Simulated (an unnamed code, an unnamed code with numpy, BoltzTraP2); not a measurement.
# NiO2: Seebeck coefficient, 300 K against p-type doping, fitted and tested on a withheld row

System: NiO2, 1 Ni and 2 O in the cell, space group P-3m1. Cell as run: a = 2.784, b = 2.784, c = 4.920 Å, angles 90.0, 90.0, 120.0°, 3 atoms. From the study “Carriers in NiO2”.

Method: DFT PBEsol, scalar-relativistic, plane waves, PAW (unnamed code). Settings shared by all rows: cutoff 420 eV. This run has no spin polarisation, although Ni can carry a moment. Semilocal functionals usually give gaps that are too small, and light masses that are too light along with them. The run has no spin, although the cell holds d or f elements that can carry moments.

Boltzmann transport in rigid bands with a constant relaxation time, without phonon drag. Mean of the diagonal.

The table, with one value held back:

| p-type doping (cm⁻³) | Seebeck coefficient, 300 K (μV/K) |
| --- | --- |
| 1.000e17 | 960.9 |
| 1.000e18 | 762.5 |
| 3.000e18 | 667.9 |
| 1.000e19 | 564.1 |
| 3.000e19 | 469.5 |
| 1.000e20 | ? |
| 3.000e20 | 271.3 |
| 1.000e21 | 169.2 |

**Question.** Fit the rows given and predict the Seebeck coefficient, 300 K at p-type doping = 1.000e20 cm⁻³.

**Law.** For a non-degenerate semiconductor the Seebeck coefficient moves by (k/e) ln 10 = 198 μV/K for each decade of carriers, a straight line in log10 n. Only rows with |S| over 200 μV/K (a picked bound, near the onset of degeneracy) and past any maximum of |S| are used. In symbols, S = c0 + c1 log10 n, with Seebeck coefficient, 300 K in μV/K.

**Fit.** Least squares on 6 rows: the means are 18.7385 for log10 n and 616.033 for the value; the sums about the means are Sxx = 7.27229 and Sxy = -1442.39. So c1 = Sxy/Sxx = -198.341 and c0 = 616.033 − c1 × 18.7385 = 4332.65.

| p-type doping (cm⁻³) | log10 n | computed | fit | computed − fit |
| --- | --- | --- | --- | --- |
| 1.000e17 | 17 | 960.9 | 960.85 | 0.05 |
| 1.000e18 | 18 | 762.5 | 762.51 | -0.01 |
| 3.000e18 | 18.477 | 667.9 | 667.90 | 0.00 |
| 1.000e19 | 19 | 564.1 | 564.17 | -0.07 |
| 3.000e19 | 19.477 | 469.5 | 469.56 | -0.06 |
| 3.000e20 | 20.477 | 271.3 | 271.22 | 0.08 |

The slope is -198 μV/K a decade, 100 % of the non-degenerate 198.

**Prediction.** At p-type doping = 1.000e20 cm⁻³, log10 n = 20, so the law predicts 365.83 μV/K. The computed value is 365.8 μV/K, within one unit of its last digit of the prediction. The row lies between fitted rows, so this is an interpolation. The miss is of the size of the rounding of the printed values.

Measured cost of this study's runs, whether or not they are used above (unnamed code, PBEsol, NiO2, 3 atoms, cutoff 420 eV), all on 2 threads of Intel Xeon 6975P-C (Granite Rapids), shared host:

| run | k-mesh | dense mesh | runs | wall time |
| --- | --- | --- | --- | --- |
| SCF | 9×9×4 | – | 1 | 0.77 s |
| cell relaxation | 12×12×6 | – | 3 | 28 to 40 s each |
| SCF, dense-mesh levels and bands, from a saved state | 12×12×6 | 18×18×10 | 1 | 5.3 s |
| SCF and states at listed k-points, from a saved state | 12×12×6 | – | 3 | 1.7 to 2.6 s each |

[Hosts, paths, dates, database ids (printed as entryN), source tags and the programs' standing remarks are cut or masked in the printed files.]
